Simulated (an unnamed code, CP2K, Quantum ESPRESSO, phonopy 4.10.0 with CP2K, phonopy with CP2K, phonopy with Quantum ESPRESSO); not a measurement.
# AlP (P6_3mc): converging finite-displacement phonons, part 2 of 3

Aim: how the phonons of AlP (P6_3mc) from displaced cells move with one setting, and at what cost.

Quantum ESPRESSO 7.5; DFT LDA, plane waves, GBRV ultrasoft pseudopotentials (first level; the others are named where they enter).

So far, highest optical zone-centre mode (no LO-TO term) (cm⁻¹): step 5 (from forces to phonons, Quantum ESPRESSO LDA (own cell)) 440; step 7 (force constants by phonopy, shift 0.02 Å, LDA, phonopy 4.10.0 with CP2K) 500.

### Step 10. From forces to phonons, shift 0.001 Å

Level of this step: DFT LDA, Gaussian and plane waves, SZV-MOLOPT-SR-GTH basis, GTH pseudopotentials (phonopy 4.10.0 with CP2K).

phonons.py reads:

```python
import numpy as np
import phonopy

ph = phonopy.load('phonopy_disp.yaml', produce_fc=False, is_nac=False)
f = np.load('forces.npy')
ph.forces = f - f.mean(axis=1, keepdims=True)
ph.produce_force_constants()
ph.symmetrize_force_constants()
ph.run_qpoints([[0, 0, 0]])
print('THz', np.round(ph.qpoints.frequencies[0], 3))
ph.set_irreps([0, 0, 0], degeneracy_tolerance=0.05)
ph.show_irreps()
```

Run with:

```
$ python phonons.py
```

The log of the run:

```text
THz [-0.    -0.    -0.     3.764  3.764 11.558 13.599 14.47  14.47  14.844
 14.981 14.981]

-------------------------------
  Irreducible representations
-------------------------------
q-point: [0. 0. 0.]
Point group: 6mm
Point group at q-point: 6mm

Original rotation matrices:

     1         2         3         4         5         6
 --------  --------  --------  --------  --------  --------
  1  0  0   1 -1  0   0 -1  0  -1  0  0  -1  1  0   0  1  0
  0  1  0   1  0  0   1 -1  0   0 -1  0  -1  0  0  -1  1  0
  0  0  1   0  0  1   0  0  1   0  0  1   0  0  1   0  0  1

     7         8         9        10        11        12
 --------  --------  --------  --------  --------  --------
[...]
Transformation matrix:

 1.000  0.000  0.000
 0.000  1.000  0.000
 0.000  0.000  1.000

Rotation matrices after transformation matrix:

     E        C6        C3        C2        C3        C6
 --------  --------  --------  --------  --------  --------
[...]
sgd       sgv       sgd       sgv       sgd       sgv
 --------  --------  --------  --------  --------  --------
[...]
1  0  0   1 -1  0   0 -1  0  -1  0  0  -1  1  0   0  1  0
  0  0  1   0  0  1   0  0  1   0  0  1   0  0  1   0  0  1

Character table:

  1 (  -0.000): Not found. Try adjusting tolerance value in IRREPS.
    ( 3,   0.0) ( 2,   0.0) ( 0,   0.0) ( 1, 180.0) ( 0,   0.0) ( 2,   0.0)
    ( 1,   0.0) ( 1,   0.0) ( 1,   0.0) ( 1,   0.0) ( 1,   0.0) ( 1,   0.0)

  4 (   3.764): E2
    ( 2,   0.0) ( 1, 180.0) ( 1, 180.0) ( 2,   0.0) ( 1, 180.0) ( 1, 180.0)
[...]
6 (  11.558): B1
[...]
7 (  13.599): B1
[...]
8 (  14.470): E2
[...]
10 (  14.844): A1
[...]
11 (  14.981): E1
    ( 2,   0.0) ( 1,   0.0) ( 1, 180.0) ( 2, 180.0) ( 1, 180.0) ( 1,   0.0)
    ( 0,   0.0) ( 0,   0.0) ( 0,   0.0) ( 0,   0.0) ( 0,   0.0) ( 0,   0.0)
```

The highest optical mode goes from 440 cm⁻¹ in the first run to 500 cm⁻¹ in the same cell.

### Step 11. The two compared: Quantum ESPRESSO LDA GBRV ultrasoft 40 (own cell) and CP2K LDA SZV-MOLOPT-SR-GTH 800, shift 0.001 A

Modes are paired by rank here, not by symmetry.

Worked out from the results:

- root-mean-square difference: 51.36 cm⁻¹
- largest difference: 60.28 cm⁻¹

Mode numbers are those of the first run; the acoustic modes at Γ are left out. Frequencies side by side, by row:

| q (reciprocal lattice) | mode | Quantum ESPRESSO LDA GBRV ultrasoft 40 (own cell) (cm⁻¹) | CP2K LDA SZV-MOLOPT-SR-GTH 800, shift 0.001 A (cm⁻¹) |
| --- | --- | --- | --- |
| 0 0 0 | 4 | 99.75 | 125.5 |
| 0 0 0 | 5 | 99.75 | 125.5 |
| 0 0 0 | 6 | 335.7 | 385.5 |
| 0 0 0 | 7 | 400.5 | 453.6 |
| 0 0 0 | 8 | 426.1 | 482.7 |
| 0 0 0 | 9 | 426.1 | 482.7 |
| 0 0 0 | 10 | 434.9 | 495.1 |
| 0 0 0 | 11 | 440.3 | 499.7 |
| 0 0 0 | 12 | 440.3 | 499.7 |

The largest difference on the solved modes is 60.3 cm⁻¹, 14 % of the first level's highest frequency, between 435 and 495 cm⁻¹ as paired by rank.

### Step 12. Displaced cells, shift 0.005 Å

forces.py reads:

```python
import os
import numpy as np
from ase.io import read, write
from ase.units import Rydberg
from ase.calculators.cp2k import CP2K
from glob import glob

INP = '''&FORCE_EVAL
 &DFT
  &XC
   &XC_FUNCTIONAL PADE
   &END
  &END
  &MGRID
   REL_CUTOFF 60
  &END
  &QS
   EPS_DEFAULT 1E-12
  &END
  &KPOINTS
   SCHEME MONKHORST-PACK 9 9 4
   GAMMA_CENTERED T
  &END
  &SCF
   EPS_SCF 2E-8
   SCF_GUESS ATOMIC
   ADDED_MOS 8
   &DIAGONALIZATION
   &END
   &MIXING
    METHOD BROYDEN_MIXING
    ALPHA 0.2
    NBUFFER 10
   &END
   &SMEAR
    METHOD FERMI_DIRAC
    ELECTRONIC_TEMPERATURE 300
   &END
  &END
 &END
&END'''

def calculator(label):
    return CP2K(command='mpirun -n 2 cp2k.psmp -s', label=label, xc=None, basis_set='SZV-MOLOPT-SR-GTH', basis_set_file='BASIS_MOLOPT',
                potential_file='GTH_POTENTIALS', pseudo_potential='GTH-PADE', cutoff=800 * Rydberg, max_scf=200,
                stress_tensor=False, print_level='MEDIUM', inp=INP)

forces = []
for name in sorted(glob('POSCAR-*')):
    atoms = read(name, format='vasp')
    atoms.calc = calculator(name.replace('POSCAR', 'disp'))
    forces.append(atoms.get_forces())
    print(name, 'energy', round(atoms.get_potential_energy(), 6), 'eV  largest force', round(float(abs(forces[-1]).max()), 5), 'eV/A', flush=True)
    atoms.calc.close()
np.save('forces.npy', np.array(forces))
```

POSCAR reads:

```
Al P 
 1.0000000000000000
     3.8335427703848604    0.0000000000000000    0.0000000000000000
    -1.9167713851924302    3.3199454256474632    0.0000000000000000
     0.0000000000000000    0.0000000000000000    6.2976334999999990
 Al  P  
   2   2
Direct
  0.3333333333333333  0.6666666666666666  0.0001726000000000
  0.6666666666666666  0.3333333333333333  0.5001726000000000
  0.3333333333333333  0.6666666666666666  0.3748274000000000
  0.6666666666666666  0.3333333333333333  0.8748274000000000
```

displace.py reads:

```python
import phonopy
from phonopy.interface.calculator import read_crystal_structure, write_supercells_with_displacements

cell, info = read_crystal_structure('POSCAR', interface_mode='vasp')
ph = phonopy.Phonopy(cell, supercell_matrix=[1, 1, 1], primitive_matrix='P')
ph.generate_displacements(distance=0.005)
write_supercells_with_displacements('vasp', ph.supercell, ph.supercells_with_displacements)
ph.save('phonopy_disp.yaml')
print(len(ph.supercells_with_displacements), 'displaced supercells of', len(ph.supercell), 'atoms')
```

Run with:

```
$ python displace.py
$ python forces.py
```

The log of the run:

```text
POSCAR-001 energy -474.371464 eV  largest force 0.0762 eV/A
POSCAR-002 energy -474.370927 eV  largest force 0.13142 eV/A
POSCAR-003 energy -474.37093 eV  largest force 0.12948 eV/A
POSCAR-004 energy -474.371468 eV  largest force 0.07423 eV/A
```

The largest force components lie between 0.074 and 0.13 eV/Å.

### Step 13. Force constants by phonopy, shift 0.005 Å

phonons.py is that of step 10.

Run with:

```
$ python phonons.py
```

The log of the run:

```text
THz [-0.     0.     0.     3.764  3.764 11.558 13.599 14.47  14.47  14.845
 14.981 14.981]

-------------------------------
  Irreducible representations
-------------------------------
q-point: [0. 0. 0.]
Point group: 6mm
Point group at q-point: 6mm

Original rotation matrices:

     1         2         3         4         5         6
 --------  --------  --------  --------  --------  --------
  1  0  0   1 -1  0   0 -1  0  -1  0  0  -1  1  0   0  1  0
  0  1  0   1  0  0   1 -1  0   0 -1  0  -1  0  0  -1  1  0
  0  0  1   0  0  1   0  0  1   0  0  1   0  0  1   0  0  1

     7         8         9        10        11        12
 --------  --------  --------  --------  --------  --------
[...]
Transformation matrix:

 1.000  0.000  0.000
 0.000  1.000  0.000
 0.000  0.000  1.000

Rotation matrices after transformation matrix:

     E        C6        C3        C2        C3        C6
 --------  --------  --------  --------  --------  --------
[...]
sgd       sgv       sgd       sgv       sgd       sgv
 --------  --------  --------  --------  --------  --------
[...]
1  0  0   1 -1  0   0 -1  0  -1  0  0  -1  1  0   0  1  0
  0  0  1   0  0  1   0  0  1   0  0  1   0  0  1   0  0  1

Character table:

  1 (  -0.000): Not found. Try adjusting tolerance value in IRREPS.
    ( 3,   0.0) ( 2,   0.0) ( 0,   0.0) ( 1, 180.0) ( 0,   0.0) ( 2,   0.0)
    ( 1,   0.0) ( 1,   0.0) ( 1,   0.0) ( 1,   0.0) ( 1,   0.0) ( 1,   0.0)

  4 (   3.764): E2
    ( 2,   0.0) ( 1, 180.0) ( 1, 180.0) ( 2,   0.0) ( 1, 180.0) ( 1, 180.0)
[...]
6 (  11.558): B1
[...]
7 (  13.599): B1
[...]
8 (  14.470): E2
[...]
10 (  14.845): A1
[...]
11 (  14.981): E1
    ( 2,   0.0) ( 1,   0.0) ( 1, 180.0) ( 2, 180.0) ( 1, 180.0) ( 1,   0.0)
    ( 0,   0.0) ( 0,   0.0) ( 0,   0.0) ( 0,   0.0) ( 0,   0.0) ( 0,   0.0)
```

The highest optical mode goes from 440 cm⁻¹ in the first run to 500 cm⁻¹ in the same cell.

### Step 14. Side by side: Quantum ESPRESSO LDA GBRV ultrasoft 40 (own cell) and CP2K LDA SZV-MOLOPT-SR-GTH 800, shift 0.005 A

Modes are paired by rank here, not by symmetry.

Numbers from this step:

```
largest difference : 60.29 cm⁻¹
```

Mode numbers are those of the first run; the acoustic modes at Γ are left out. Frequencies side by side, by row:

| q (reciprocal lattice) | mode | Quantum ESPRESSO LDA GBRV ultrasoft 40 (own cell) (cm⁻¹) | CP2K LDA SZV-MOLOPT-SR-GTH 800, shift 0.005 A (cm⁻¹) |
| --- | --- | --- | --- |
| 0 0 0 | 4 | 99.75 | 125.6 |
| 0 0 0 | 5 | 99.75 | 125.6 |
| 0 0 0 | 6 | 335.7 | 385.5 |
| 0 0 0 | 7 | 400.5 | 453.6 |
| 0 0 0 | 8 | 426.1 | 482.7 |
| 0 0 0 | 9 | 426.1 | 482.7 |
| 0 0 0 | 10 | 434.9 | 495.2 |
| 0 0 0 | 11 | 440.3 | 499.7 |
| 0 0 0 | 12 | 440.3 | 499.7 |

The largest difference on the solved modes is 60.3 cm⁻¹, 14 % of the first level's highest frequency, between 435 and 495 cm⁻¹ as paired by rank.

### Step 15. Displaced cells, shift 0.05 Å

forces.py is that of step 12.

POSCAR is that of step 12.

displace.py, as its differences from that of step 12:

```diff
@@ -5,3 +5,3 @@
 ph = phonopy.Phonopy(cell, supercell_matrix=[1, 1, 1], primitive_matrix='P')
-ph.generate_displacements(distance=0.005)
+ph.generate_displacements(distance=0.05)
 write_supercells_with_displacements('vasp', ph.supercell, ph.supercells_with_displacements)
```

Run with:

```
$ python displace.py
$ python forces.py
```

The log of the run:

```text
POSCAR-001 energy -474.354679 eV  largest force 0.65667 eV/A
POSCAR-002 energy -474.349786 eV  largest force 0.72081 eV/A
POSCAR-003 energy -474.350141 eV  largest force 0.70318 eV/A
POSCAR-004 energy -474.355114 eV  largest force 0.63495 eV/A
```

The largest force components lie between 0.63 and 0.72 eV/Å.

### Step 16. Force constants by phonopy, shift 0.05 Å

phonons.py is that of step 13.

Run with:

```
$ python phonons.py
```

The log of the run:

```text
THz [-0.     0.     0.     3.73   3.73  11.553 13.613 14.472 14.472 14.851
 14.974 14.974]

-------------------------------
  Irreducible representations
-------------------------------
q-point: [0. 0. 0.]
Point group: 6mm
Point group at q-point: 6mm

Original rotation matrices:

     1         2         3         4         5         6
 --------  --------  --------  --------  --------  --------
  1  0  0   1 -1  0   0 -1  0  -1  0  0  -1  1  0   0  1  0
  0  1  0   1  0  0   1 -1  0   0 -1  0  -1  0  0  -1  1  0
  0  0  1   0  0  1   0  0  1   0  0  1   0  0  1   0  0  1

     7         8         9        10        11        12
 --------  --------  --------  --------  --------  --------
[...]
Transformation matrix:

 1.000  0.000  0.000
 0.000  1.000  0.000
 0.000  0.000  1.000

Rotation matrices after transformation matrix:

     E        C6        C3        C2        C3        C6
 --------  --------  --------  --------  --------  --------
[...]
sgd       sgv       sgd       sgv       sgd       sgv
 --------  --------  --------  --------  --------  --------
[...]
1  0  0   1 -1  0   0 -1  0  -1  0  0  -1  1  0   0  1  0
  0  0  1   0  0  1   0  0  1   0  0  1   0  0  1   0  0  1

Character table:

  1 (  -0.000): Not found. Try adjusting tolerance value in IRREPS.
    ( 3,   0.0) ( 2,   0.0) ( 0,   0.0) ( 1, 180.0) ( 0,   0.0) ( 2,   0.0)
    ( 1,   0.0) ( 1,   0.0) ( 1,   0.0) ( 1,   0.0) ( 1,   0.0) ( 1,   0.0)

  4 (   3.730): E2
    ( 2,   0.0) ( 1, 180.0) ( 1, 180.0) ( 2,   0.0) ( 1, 180.0) ( 1, 180.0)
[...]
6 (  11.553): B1
[...]
7 (  13.613): B1
[...]
8 (  14.472): E2
[...]
10 (  14.851): A1
[...]
11 (  14.974): E1
    ( 2,   0.0) ( 1,   0.0) ( 1, 180.0) ( 2, 180.0) ( 1, 180.0) ( 1,   0.0)
    ( 0,   0.0) ( 0,   0.0) ( 0,   0.0) ( 0,   0.0) ( 0,   0.0) ( 0,   0.0)
```

The highest optical mode goes from 440 cm⁻¹ in the first run to 499 cm⁻¹ in the same cell.

### Step 17. Side by side: Quantum ESPRESSO LDA GBRV ultrasoft 40 (own cell) and CP2K LDA SZV-MOLOPT-SR-GTH 800, shift 0.05 A

Modes are paired by rank here, not by symmetry.

Numbers from this step:

```yaml
root_mean_square_difference: 51.26 cm⁻¹
largest_difference: 60.52 cm⁻¹
```

Mode numbers are those of the first run; the acoustic modes at Γ are left out. Frequencies side by side, by row:

| q (reciprocal lattice) | mode | Quantum ESPRESSO LDA GBRV ultrasoft 40 (own cell) (cm⁻¹) | CP2K LDA SZV-MOLOPT-SR-GTH 800, shift 0.05 A (cm⁻¹) |
| --- | --- | --- | --- |
| 0 0 0 | 4 | 99.75 | 124.4 |
| 0 0 0 | 5 | 99.75 | 124.4 |
| 0 0 0 | 6 | 335.7 | 385.4 |
| 0 0 0 | 7 | 400.5 | 454.1 |
| 0 0 0 | 8 | 426.1 | 482.7 |
| 0 0 0 | 9 | 426.1 | 482.7 |
| 0 0 0 | 10 | 434.9 | 495.4 |
| 0 0 0 | 11 | 440.3 | 499.5 |
| 0 0 0 | 12 | 440.3 | 499.5 |

The largest difference on the solved modes is 60.5 cm⁻¹, 14 % of the first level's highest frequency, between 435 and 495 cm⁻¹ as paired by rank.

### Step 18. Forces on displaced atoms, shift 0.1 Å

forces.py is that of step 15.

POSCAR is that of step 15.

displace.py, as its differences from that of step 15:

```diff
@@ -5,3 +5,3 @@
 ph = phonopy.Phonopy(cell, supercell_matrix=[1, 1, 1], primitive_matrix='P')
-ph.generate_displacements(distance=0.05)
+ph.generate_displacements(distance=0.1)
 write_supercells_with_displacements('vasp', ph.supercell, ph.supercells_with_displacements)
```

Run with:

```
$ python displace.py
$ python forces.py
```

The log of the run:

```text
POSCAR-001 energy -474.298143 eV  largest force 1.44236 eV/A
POSCAR-002 energy -474.291272 eV  largest force 1.32048 eV/A
POSCAR-003 energy -474.292544 eV  largest force 1.28902 eV/A
POSCAR-004 energy -474.300067 eV  largest force 1.39425 eV/A
```

The largest force components lie between 1.3 and 1.4 eV/Å.

### Step 19. From forces to phonons, shift 0.1 Å

phonons.py is that of step 16.

Run with:

```
$ python phonons.py
```

The log of the run:

```text
THz [-0.     0.     0.     3.626  3.626 11.539 13.656 14.479 14.479 14.872
 14.952 14.952]

-------------------------------
  Irreducible representations
-------------------------------
q-point: [0. 0. 0.]
Point group: 6mm
Point group at q-point: 6mm

Original rotation matrices:

     1         2         3         4         5         6
 --------  --------  --------  --------  --------  --------
  1  0  0   1 -1  0   0 -1  0  -1  0  0  -1  1  0   0  1  0
  0  1  0   1  0  0   1 -1  0   0 -1  0  -1  0  0  -1  1  0
  0  0  1   0  0  1   0  0  1   0  0  1   0  0  1   0  0  1

     7         8         9        10        11        12
 --------  --------  --------  --------  --------  --------
[...]
Transformation matrix:

 1.000  0.000  0.000
 0.000  1.000  0.000
 0.000  0.000  1.000

Rotation matrices after transformation matrix:

     E        C6        C3        C2        C3        C6
 --------  --------  --------  --------  --------  --------
[...]
sgd       sgv       sgd       sgv       sgd       sgv
 --------  --------  --------  --------  --------  --------
[...]
1  0  0   1 -1  0   0 -1  0  -1  0  0  -1  1  0   0  1  0
  0  0  1   0  0  1   0  0  1   0  0  1   0  0  1   0  0  1

Character table:

  1 (  -0.000): Not found. Try adjusting tolerance value in IRREPS.
    ( 3,   0.0) ( 2,   0.0) ( 0,   0.0) ( 1, 180.0) ( 0,   0.0) ( 2,   0.0)
    ( 1,   0.0) ( 1,   0.0) ( 1,   0.0) ( 1,   0.0) ( 1,   0.0) ( 1,   0.0)

  4 (   3.626): E2
    ( 2,   0.0) ( 1, 180.0) ( 1, 180.0) ( 2,   0.0) ( 1, 180.0) ( 1, 180.0)
[...]
6 (  11.539): B1
[...]
7 (  13.656): B1
[...]
8 (  14.479): E2
[...]
10 (  14.872): A1
[...]
11 (  14.952): E1
    ( 2,   0.0) ( 1,   0.0) ( 1, 180.0) ( 2, 180.0) ( 1, 180.0) ( 1,   0.0)
    ( 0,   0.0) ( 0,   0.0) ( 0,   0.0) ( 0,   0.0) ( 0,   0.0) ( 0,   0.0)
```

The highest optical mode goes from 440 cm⁻¹ in the first run to 499 cm⁻¹ in the same cell.

### Step 20. Side by side: Quantum ESPRESSO LDA GBRV ultrasoft 40 (own cell) and CP2K LDA SZV-MOLOPT-SR-GTH 800, shift 0.1 A

Modes are paired by rank here, not by symmetry.

Numbers from this step:

- root-mean-square difference: 51 cm⁻¹
- largest difference: 61.22 cm⁻¹

Mode numbers are those of the first run; the acoustic modes at Γ are left out. Frequencies side by side, by row:

| q (reciprocal lattice) | mode | Quantum ESPRESSO LDA GBRV ultrasoft 40 (own cell) (cm⁻¹) | CP2K LDA SZV-MOLOPT-SR-GTH 800, shift 0.1 A (cm⁻¹) |
| --- | --- | --- | --- |
| 0 0 0 | 4 | 99.75 | 121 |
| 0 0 0 | 5 | 99.75 | 121 |
| 0 0 0 | 6 | 335.7 | 384.9 |
| 0 0 0 | 7 | 400.5 | 455.5 |
| 0 0 0 | 8 | 426.1 | 483 |
| 0 0 0 | 9 | 426.1 | 483 |
| 0 0 0 | 10 | 434.9 | 496.1 |
| 0 0 0 | 11 | 440.3 | 498.8 |
| 0 0 0 | 12 | 440.3 | 498.8 |

The largest difference on the solved modes is 61.2 cm⁻¹, 14 % of the first level's highest frequency, between 435 and 496 cm⁻¹ as paired by rank.

(Part 2 of 3 ends here.)

[Host names and launcher messages were left out of these logs when they were recorded.]

[Logs are printed without paths, hosts, clocks, repeated set-up lines and the standing remarks that a program may print on its own settings, such as how far it seeks lower states.]

[Hosts, paths, dates, database ids (printed as entryN), source tags and the programs' standing remarks are cut or masked in the printed files.]
